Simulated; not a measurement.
# The (311) face of bcc K (18-atom slab): surface electronic structure

How far below the vacuum do the levels of the (311) face of bcc K (18-atom slab) lie, and where along the normal do they sit?

Method: DFT, LDA, plane-wave PAW, default files, scalar-relativistic.

## Step 1: Set-up

The cell holds 18 atoms: 18 K. Cell: a = 7.389 Å, b = 16.523 Å, c = 27.391 Å, α = 90.0°, β = 90.0°, γ = 132.1°. It derives from K. How the cell was made: stoichiometric; both faces alike. Regions: L1, 1 atom (1 K); L2, 1 atom (1 K); L3, 1 atom (1 K); mid, 4 atoms (4 K); rest, 11 atoms (11 K). Vacuum lies along c.

## Step 2: Layer-resolved bands, DOS and potential

The main run: bands along the zone's path, each state's share in the top and middle regions, the DOS and the planar potential.

input.yaml reads:

```yaml
crystal:
  lattice:
    - [7.3892658634, 0.0, 0.0]
    - [-11.0838987951, 12.2537111725, 0.0]
    - [0.0, 0.0, 27.3908725911]
  atoms:
    - { symbol: K, position: [0.2263895401, 0.8175930267, 0.717494003] }
    - { symbol: K, position: [0.6556698093, 0.4371132061, 0.6990126783] }
    - { symbol: K, position: [0.0814553936, 0.0543035957, 0.6733155818] }
    - { symbol: K, position: [0.525292461, 0.6835283072, 0.6520003818] }
    - { symbol: K, position: [-0.0168304942, 0.3221130038, 0.6251626577] }
    - { symbol: K, position: [0.468907363, 0.9792715752, 0.5855437658] }
    - { symbol: K, position: [0.9318181817, 0.6212121211, 0.57189424] }
    - { symbol: K, position: [0.3863636365, 0.2575757576, 0.543136544] }
    - { symbol: K, position: [0.8409090912, 0.8939393941, 0.514378848] }
    - { symbol: K, position: [0.2954545452, 0.5303030301, 0.485621152] }
    - { symbol: K, position: [0.75, 0.1666666666, 0.456863456] }
    - { symbol: K, position: [0.2045454547, 0.8030303031, 0.42810576] }
    - { symbol: K, position: [0.6674562735, 0.4449708489, 0.4144562342] }
    - { symbol: K, position: [0.1531941306, 0.1021294203, 0.3748373423] }
    - { symbol: K, position: [0.6110711754, 0.7407141169, 0.3479996182] }
    - { symbol: K, position: [0.0549082428, 0.3699388284, 0.3266844182] }
    - { symbol: K, position: [0.4806938271, 0.987129218, 0.3009873217] }
    - { symbol: K, position: [0.9099740963, 0.6066493974, 0.282505997] }
kpoints:
  mp_grid: { grid: [8, 8, 1] }
scf:
  occupations: { method: fermi_dirac, width: 0.05 }
  n_extra_bands: 67
hamiltonian:
  xc: lda
  pseudopotentials: { kind: paw }
output:
  forces: true
  write_potential: true
  volumetric_format: []
  dos:
    projected:
      site_lists:
        layer_1: [0]
        layer_2: [1]
        layer_3: [2]
        middle: [7, 8, 9, 10]
        other_layers: [3, 4, 5, 6, 11, 12, 13, 14, 15, 16, 17]
    de: 0.05
    e_range: [-30, 12]
    method: { smearing: { sigma: 0.15, scheme: gaussian } }
  eigenstates:
    kpoints:
      - [0.5, 0.0, 0.0]
      - [0.45, 0.0, 0.0]
      - [0.4, 0.0, 0.0]
      - [0.35, 0.0, 0.0]
      - [0.3, 0.0, 0.0]
      - [0.25, 0.0, 0.0]
      # [... 26 more points ...]
      - [0.375, -0.375, 0.0]
      - [0.4375, -0.4375, 0.0]
    e_range: [-8.0, 4.0]
    unfold:
      supercell_matrix: [[1, 0, 0], [0, 1, 0], [0, 0, 1]]
      layers:
        axis: 3
        edges: [0.136472, 0.361419, 0.421086, 0.578914, 0.63858, 0.863526]
```

The run is started by

```console
> dft run input.yaml --threads 8 --pin off --max-ram 20480MiB --backend cpu --events-out ev --progress --plain --runs-dir out
```

Numbers of over 12 decimals in the logs are rounded to 6 here.

The program printed:

```text
scf.n_extra_bands = 67 over 81 filled bands (N_el = 162.0): the run solves 148 bands
Engine: dft, aarch64-unknown-linux-gnu
Pseudopotentials: kind: paw
Pseudopotential: K, paw, valence charge 9, recommended cutoff 420 eV (normal), K.paw
Functional definition: SPW92
  exchange = slater_x
  correlation = pw_c
Crystal: 18 atoms, lattice volume = 2480.132 Å³
Basis set: ecut = 420 eV, 48515 PW (Γ)
Bands: 148, of which v1, the nominal top of the filled ones, is band 81 counted from 1 (80 counted from 0)
Symmetry: 4 space group operations
Space group: C2/m (ITA 12), of the structure as read, at distance tolerance 1.4e-4 Å
k-points: 21 of 64
Non-local potential: K, projectors of the file, l = 0: 3, l = 1: 2, l = 2: 2
PAW form: soft (Blöchl's): semilocal exchange-correlation on the pseudo side does not see the compensation charge
PAW frozen core: K, regenerated for the run's functional, and the local potential with it (the file was generated under x = pbe(κ = 0.804, μ = 0.219515), c = pbe(β = 0.066725))
PAW one-centre angular grid: K, 110 points (default); XC on 64 Gauss nodes
Initial density: superposition of atomic densities (neutral atoms: chi_scale 0, normalization atom), corrected by the library's trained network
Initial wavefunctions: pseudopotential atomic-orbital guess
Functional: x = slater, c = lda
SCF iter   1: F=—  HF=-26930.796529 eV  |F-HF|=—  |Δ(HF+E_count)|=         —  Δρ=2.32e-3  dr2=9.42e-2  ethr=1.77e-3  ⟨swp⟩=9.4  Hψ=18818  notcnv=0  defer=573
preconditioner: auto → LDOS  [metal: Δε(μ)=0.003 eV  Ē_g=3.253 eV  σ=0.050 eV  W_gap=0.01  n_scr=214 (ndim 8)  ℏωp=3.2 eV  f_vac=0.457  D(μ)=16.71/eV (n_scr^D=52)  β→1.0]
SCF iter   2: F=—  HF=-26930.791365 eV  |F-HF|=—  |Δ(HF+E_count)|=   5.16e-3  Δρ=4.01e-4  dr2=8.33e-3  ethr=5.81e-5  ⟨swp⟩=3.0  Hψ=5384  notcnv=0  defer=932
SCF iter   3: F=—  HF=-26930.790207 eV  |F-HF|=—  |Δ(HF+E_count)|=   1.16e-3  Δρ=2.54e-4  dr2=2.38e-3  ethr=5.14e-6  ⟨swp⟩=2.0  Hψ=3756  notcnv=0  defer=932
SCF iter   4: F=—  HF=-26930.789666 eV  |F-HF|=—  |Δ(HF+E_count)|=   5.41e-4  Δρ=8.43e-5  dr2=3.11e-4  ethr=1.47e-6  ⟨swp⟩=2.0  Hψ=3692  notcnv=0  defer=932
SCF iter   5: F=—  HF=-26930.789619 eV  |F-HF|=—  |Δ(HF+E_count)|=   4.67e-5  Δρ=3.41e-5  dr2=4.40e-5  ethr=1.92e-7  ⟨swp⟩=2.0  Hψ=3503  notcnv=0  defer=932
SCF iter   6: F=—  HF=-26930.790180 eV  |F-HF|=—  |Δ(HF+E_count)|=   5.61e-4  Δρ=6.73e-6  dr2=4.08e-6  ethr=2.71e-8  ⟨swp⟩=2.0  Hψ=3826  notcnv=0  defer=918
SCF iter   7: F=—  HF=-26930.790181 eV  |F-HF|=—  |Δ(HF+E_count)|=   6.86e-7  Δρ=1.53e-6  dr2=1.80e-7  ethr=2.52e-9  ⟨swp⟩=2.0  Hψ=2501  notcnv=0  defer=916
SCF iter   8: F=-26930.790181 eV  HF=-26930.790181 eV  |F-HF|=2.79e-8  |Δ(HF+E_count)|=   4.17e-8  Δρ=1.16e-6  dr2=4.03e-8  ethr=6.17e-11  ⟨swp⟩=26.9  Hψ=27006  notcnv=0
SCF 1 converged in 8 iterations: F = -26930.790181 eV  dr2 = 4.03e-8
  greatest PAW one-centre occupation: 0.986 electrons in one spin orbital (limit 2), on the K atom at site 17 (counted from 0), in its partial waves of l = 0
NSCF: frozen V_eff on 34 k-points
WARN: The output density's exchange-correlation potential varies sharply where the density is thin. Do not read a vacuum level from v_tot or v_xc, or from such a field of the output density. On a cell that repeats whose density bears no net charge and no dipole along the vacuum's axis use v_es (v_loc + v_h of the components); under efield.dipole_correction with no amplitude use v_es + v_field, which holds any externa [...]
SCF converged after 8 iterations
Free energy (F): -26930.790181 eV
Harris-Foulkes:  -26930.790181 eV  (|F-HF|=2.79e-8)
Internal energy: -26930.656082 eV  (E = F + TS)
E sigma→0 (E₀):  -26930.723132 eV
Entropy (-TS):   -0.134099 eV (-7.450 meV/atom)
Fermi energy:    -0.208004 eV
--- Per-component energies (eV) ---
  E_band       = -2886.545577
  E_kinetic    = 4530.417169
  E_local      = -45999.306759  (includes V_loc(G=0)·N_el)
  E_nonlocal   = 283.866794
  E_hartree    = 20875.812893
  E_xc         = -2362.307231
  E_vxc        = -2902.690250  (∫ρ·V_xc dr)
  E_paw        = -13369.103021  (= ΣΔE_a)
  E_vpaw       = -550.439578  (= ΣTr[D̂ρ^β])
  E_aug_tail   = -0.000055  (compensation charges beyond the density's cutoff)
  E_ewald      = 9105.329129
  E_core_change = 4.634999  (= ΣΔE_core)
  E_smearing   = -0.134099  (= −TS)
  E_closure    = 0.000000  (closes the sum)
  Σ components = -26930.790181   (vs F -26930.790181, Δ=0.00e0)
--- Forces (eV/Å), atoms counted from 1 ---
  atom   1  K      0.00000000    -0.00454337     0.00911820
  atom   2  K      0.00000000    -0.00159710     0.00201264
  atom   3  K      0.00000000     0.00154249     0.00133302
  atom   4  K      0.00000000     0.00027417    -0.00058905
  atom   5  K      0.00000000    -0.00207501     0.00126849
  atom   6  K      0.00000000     0.00710024    -0.00604245
  atom   7  K      0.00000000     0.00952545    -0.08293910
  atom   8  K      0.00000000    -0.01930393     0.00309589
  atom   9  K      0.00000000    -0.01404192    -0.03487543
  atom  10  K      0.00000000     0.01404192     0.03487543
  atom  11  K      0.00000000     0.01930393    -0.00309589
  atom  12  K      0.00000000    -0.00952545     0.08293910
  atom  13  K      0.00000000    -0.00710024     0.00604245
  atom  14  K      0.00000000     0.00207501    -0.00126849
  atom  15  K      0.00000000    -0.00027417     0.00058905
  atom  16  K      0.00000000    -0.00154249    -0.00133302
  atom  17  K      0.00000000     0.00159710    -0.00201264
  atom  18  K      0.00000000     0.00454337    -0.00911820
  max |Σ_I F_I| component: 3.47e-18 eV/Å
--- Band table (eV; the first three rows and the last of 21) ---
  k-point 0: bands = [... 77 lower, -0.8410, -0.8237, -0.3007, -0.1562, -0.0901, 0.4993, 0.5336, 0.5517, ... 63 higher]
  k-point 1: bands = [... 77 lower, -0.9751, -0.5817, -0.3493, -0.2732, 0.1166, 0.3983, 0.4488, 0.5388, ... 63 higher]
  k-point 2: bands = [... 77 lower, -0.6882, -0.5538, -0.3198, -0.2031, 0.2388, 0.3275, 0.3920, 0.5508, ... 63 higher]
  k-point 20: bands = [... 77 lower, -0.8417, -0.5978, -0.5780, -0.4454, -0.2693, -0.1840, -0.1812, -0.1028, ... 63 higher]
```

Wall time 3.9 min (8 threads of Arm Neoverse V2, shared host); peak memory 16 GiB; 31 min of CPU time.

Reading the cycles: dr2 is the Hartree energy of the density residual (eV), the measure of convergence; HF is the Harris–Foulkes estimate of the energy, which meets the free energy F at convergence.

This step gave:

* free energy: -26930.7902 eV
* energy at zero smearing: -26930.7231 eV
* smearing term TS: 0.1341 eV
* Fermi energy: -0.2080 eV
* symmetry operations: 4
* zero of energy: Fermi level
* share of occupied states in no projected shell: 0.0045 of the occupied states in the window
* DOS at the Fermi level: 16.03 states/eV/cell
* work function, upper face: 2.375 eV
* work function, lower face: 2.375 eV

A(k,E), total over k along the path and E. Zero: Fermi level.

Ten even steps from '_' (0.0 eV⁻¹) to '@' (27.3 eV⁻¹), each cell a mean:
```
##########%%##**######################%%####**####%%%%######
@@@@%%%%################@@@@%%%%%%####################%%@@@@
****####**++++******++++************************++++++******
++++==++********++******++++**++++**++++****++++**##**++==++
==========++************==============++++******##**++++++==
--------==----++++++++==--------============++++------------
----==++--::::......::--------::::--==--::::....::::::::----
::::::..::::::..........::::::::--::....::::......::--::::::
::::..........::........::::----::..............::::::::::::
..::................__......__..........____......__........
______......______......__________..........________________
____________________________________________________________
____________________________________________________________
____________________________________________________________
____________________________________________________________
____________________________________________________________
____________________________________________________________
____________________________________________________________
____________________________________________________________
____________________________________________________________
____________________________________________________________
____________________________________________________________
```
Columns: k along the path (Å⁻¹) from 0 to 2.04 (not evenly spaced); rows upwards: E (eV) from -7.7 to 3.7.

A(k,E), top over k along the path and E. Zero: Fermi level.

Ten even steps from '_' (0.00 eV⁻¹) to '@' (6.24 eV⁻¹), each cell a mean:
```
########%%%%%%##%%%%%%%%##%%%%%%%%%%%%%%%%%%##%%%%@@@@%%%%##
@@@@%%%%##############%%@@@@%%%%%%####################%%@@@@
**########****######********######################****##****
****++****######**######****##**********####****##%%##******
++++++++++**************++++++++++++++++**********++++++++++
--========----======++======--========++==--======--======--
------==--::::......::::----------------::::....::::::------
----::..::::::::::::....------::::::....::::::..::::--::::--
::::..........::::......::::::::::..........::::::::::::::::
............________......................____..______......
__________________....__________________..__________________
____________________________________________________________
____________________________________________________________
____________________________________________________________
____________________________________________________________
____________________________________________________________
____________________________________________________________
____________________________________________________________
____________________________________________________________
____________________________________________________________
____________________________________________________________
____________________________________________________________
```
Columns: k along the path (Å⁻¹) from 0 to 2.04 (not evenly spaced); rows upwards: E (eV) from -7.7 to 3.7.

A(k,E), middle over k along the path and E. Zero: Fermi level.

Values in eV⁻¹, 12 rows by 16 columns, each cell a mean:
```
5.0 4.9 5.0 4.6 4.2 4.8 5.1 5.0 5.1 5.1 5.2 4.5 4.1 4.9 5.1 5.1
4.3 4.5 4.1 3.9 3.9 3.6 3.8 4.4 4.2 4.2 3.8 3.9 4.0 3.5 4.0 4.1
3.2 2.9 3.4 4.7 4.7 4.8 3.8 3.3 3.4 3.3 4.0 4.6 4.7 4.8 3.6 3.4
2.7 3.3 2.9 2.3 2.5 2.5 2.7 2.2 2.3 3.1 2.9 2.5 2.6 2.3 2.2 2.5
1.9 1.5 1.5 1.5 1.2 1.3 1.7 2.6 2.3 1.5 1.3 1.3 1.2 1.4 2.3 2.2
1.2 1.2 1.1 0.8 0.8 0.9 1.0 0.7 0.9 1.1 1.2 0.8 0.8 0.7 1.0 1.0
0.0 0.0 0.1 0.4 0.5 0.3 0.1 0.0 0.1 0.1 0.1 0.5 0.5 0.4 0.1 0.0
0.0 0.0 0.0 0.0 0.0 0.0 0.0 0.0 0.0 0.0 0.0 0.0 0.0 0.0 0.0 0.0
0.0 0.0 0.0 0.0 0.0 0.0 0.0 0.0 0.0 0.0 0.0 0.0 0.0 0.0 0.0 0.0
0.0 0.0 0.0 0.0 0.0 0.0 0.0 0.0 0.0 0.0 0.0 0.0 0.0 0.0 0.0 0.0
0.0 0.0 0.0 0.0 0.0 0.0 0.0 0.0 0.0 0.0 0.0 0.0 0.0 0.0 0.0 0.0
0.0 0.0 0.0 0.0 0.0 0.0 0.0 0.0 0.0 0.0 0.0 0.0 0.0 0.0 0.0 0.0
```
Columns: k along the path (Å⁻¹) from 0 to 2.04 (not evenly spaced); rows upwards: E (eV) from -7.7 to 3.7.

Peaks of A(k,E) at the labelled points: for each region the eleven nearest the zero at most, each over 6 % of that point's highest, and the highest may be left out; weight and spread sum the levels within three half widths or 0.3 eV, so near peaks share levels. Peaks of the spectral function, the first 40 of 165 rows:

```
point  weight on  E (eV)  A (1/eV)  weight near the peak  rms spread of levels (eV)
(½,0)      total   -1.32     10.05                     2                      0.029
(½,0)      total    -0.8     16.64                     4                      0.061
(½,0)      total   -0.38     14.27                     4                      0.099
(½,0)      total   -0.26     9.942                     4                      0.099
(½,0)      total   -0.14     8.857                     5                      0.196
(½,0)      total    0.16     15.11                     6                      0.177
(½,0)      total     0.3     15.94                     6                      0.117
(½,0)      total    0.44      13.8                     7                      0.166
(½,0)      total    0.66      8.99                     4                       0.15
(½,0)      total    0.78     8.723                     3                      0.162
(½,0)      total    1.14     18.47                     8                       0.12
(½,0)        top   -0.94      2.49                 0.781                      0.062
(½,0)        top   -0.84     2.786                 0.781                      0.062
(½,0)        top   -0.38     3.849                 1.146                      0.098
(½,0)        top   -0.26     2.911                 1.146                      0.098
(½,0)        top   -0.14     2.513                  1.23                      0.145
(½,0)        top    0.16     2.077                 1.369                      0.197
(½,0)        top    0.32     4.412                 1.318                        0.1
(½,0)        top    0.44      3.54                 1.597                      0.154
(½,0)        top    0.66     2.484                 1.089                      0.151
(½,0)        top    0.78     2.551                 0.875                      0.161
(½,0)        top    1.14     5.426                 2.043                      0.116
(½,0)     middle   -1.32     4.804                 0.976                      0.029
(½,0)     middle    -0.8     6.479                 1.213                      0.044
(½,0)     middle   -0.36     2.282                 0.907                      0.096
(½,0)     middle   -0.26     2.753                 0.907                      0.096
(½,0)     middle   -0.14     2.833                 1.445                      0.207
(½,0)     middle    0.16      7.02                 2.221                      0.161
(½,0)     middle     0.3     5.255                 2.055                       0.11
(½,0)     middle    0.42     3.186                 2.169                       0.14
(½,0)     middle    0.66     1.375                 0.718                      0.158
(½,0)     middle    0.78     1.836                 0.551                      0.158
(½,0)     middle    1.16     5.016                 2.415                       0.12
    Γ      total   -1.06     13.01                     3                      0.072
    Γ      total   -0.92     8.207                     4                      0.179
    Γ      total   -0.62     12.92                     3                      0.139
    Γ      total    -0.1     7.677                     3                      0.088
    Γ      total    0.06     10.08                     3                      0.088
    Γ      total    0.76     22.55                     8                      0.102
    Γ      total    0.84     26.57                     8                      0.102
```

The DOS has structure finer than the step of the table below, so its rows give means over 1 eV, whole bins alone (the curve runs from -17.9 to 3.62 eV). Peaks (eV: height): total -15.6: 255; K 4s 0.0: 14.7; K 4p* 3.2: 46.8; K 3p -15.6: 255.

* holds the states left over by the projection beside any projected weight of its own. DOS against E, zero at the Fermi level; means over each step; values in states/eV/cell:

```
E (eV)   total    K 4s   K 4p*  K 3p
   -17       0       0       0     0
   -16    79.1   0.163       0  78.9
   -15    28.9  0.0558       0  28.8
   -14       0       0       0     0
   -13       0       0       0     0
   -12       0       0       0     0
   -11       0       0       0     0
   -10       0       0       0     0
    -9       0       0       0     0
    -8       0       0       0     0
    -7       0       0       0     0
    -6       0       0       0     0
    -5       0       0       0     0
    -4       0       0       0     0
    -3  3.0e-4  3.0e-4       0     0
    -2    2.92    2.88  0.0398     0
    -1    8.82    8.57   0.252     0
     0    14.5    12.8    1.73     0
     1    23.9    6.94    17.0     0
     2    33.3    1.64    31.7     0
     3    43.5   0.799    42.7     0
```

(Part 1 of 2 ends here.)

[Logs are printed without paths, hosts, clocks, repeated set-up lines and the standing remarks that a program may print on its own settings, such as how far it seeks lower states.]

[Hosts, paths, dates, database ids (printed as entryN), source tags and the programs' standing remarks are cut or masked in the printed files.]

[Maps of the electrostatic potential energy from the program leave out the sawtooth potential of an applied field or a dipole correction, so their vacuum need not be flat; work functions include it.]
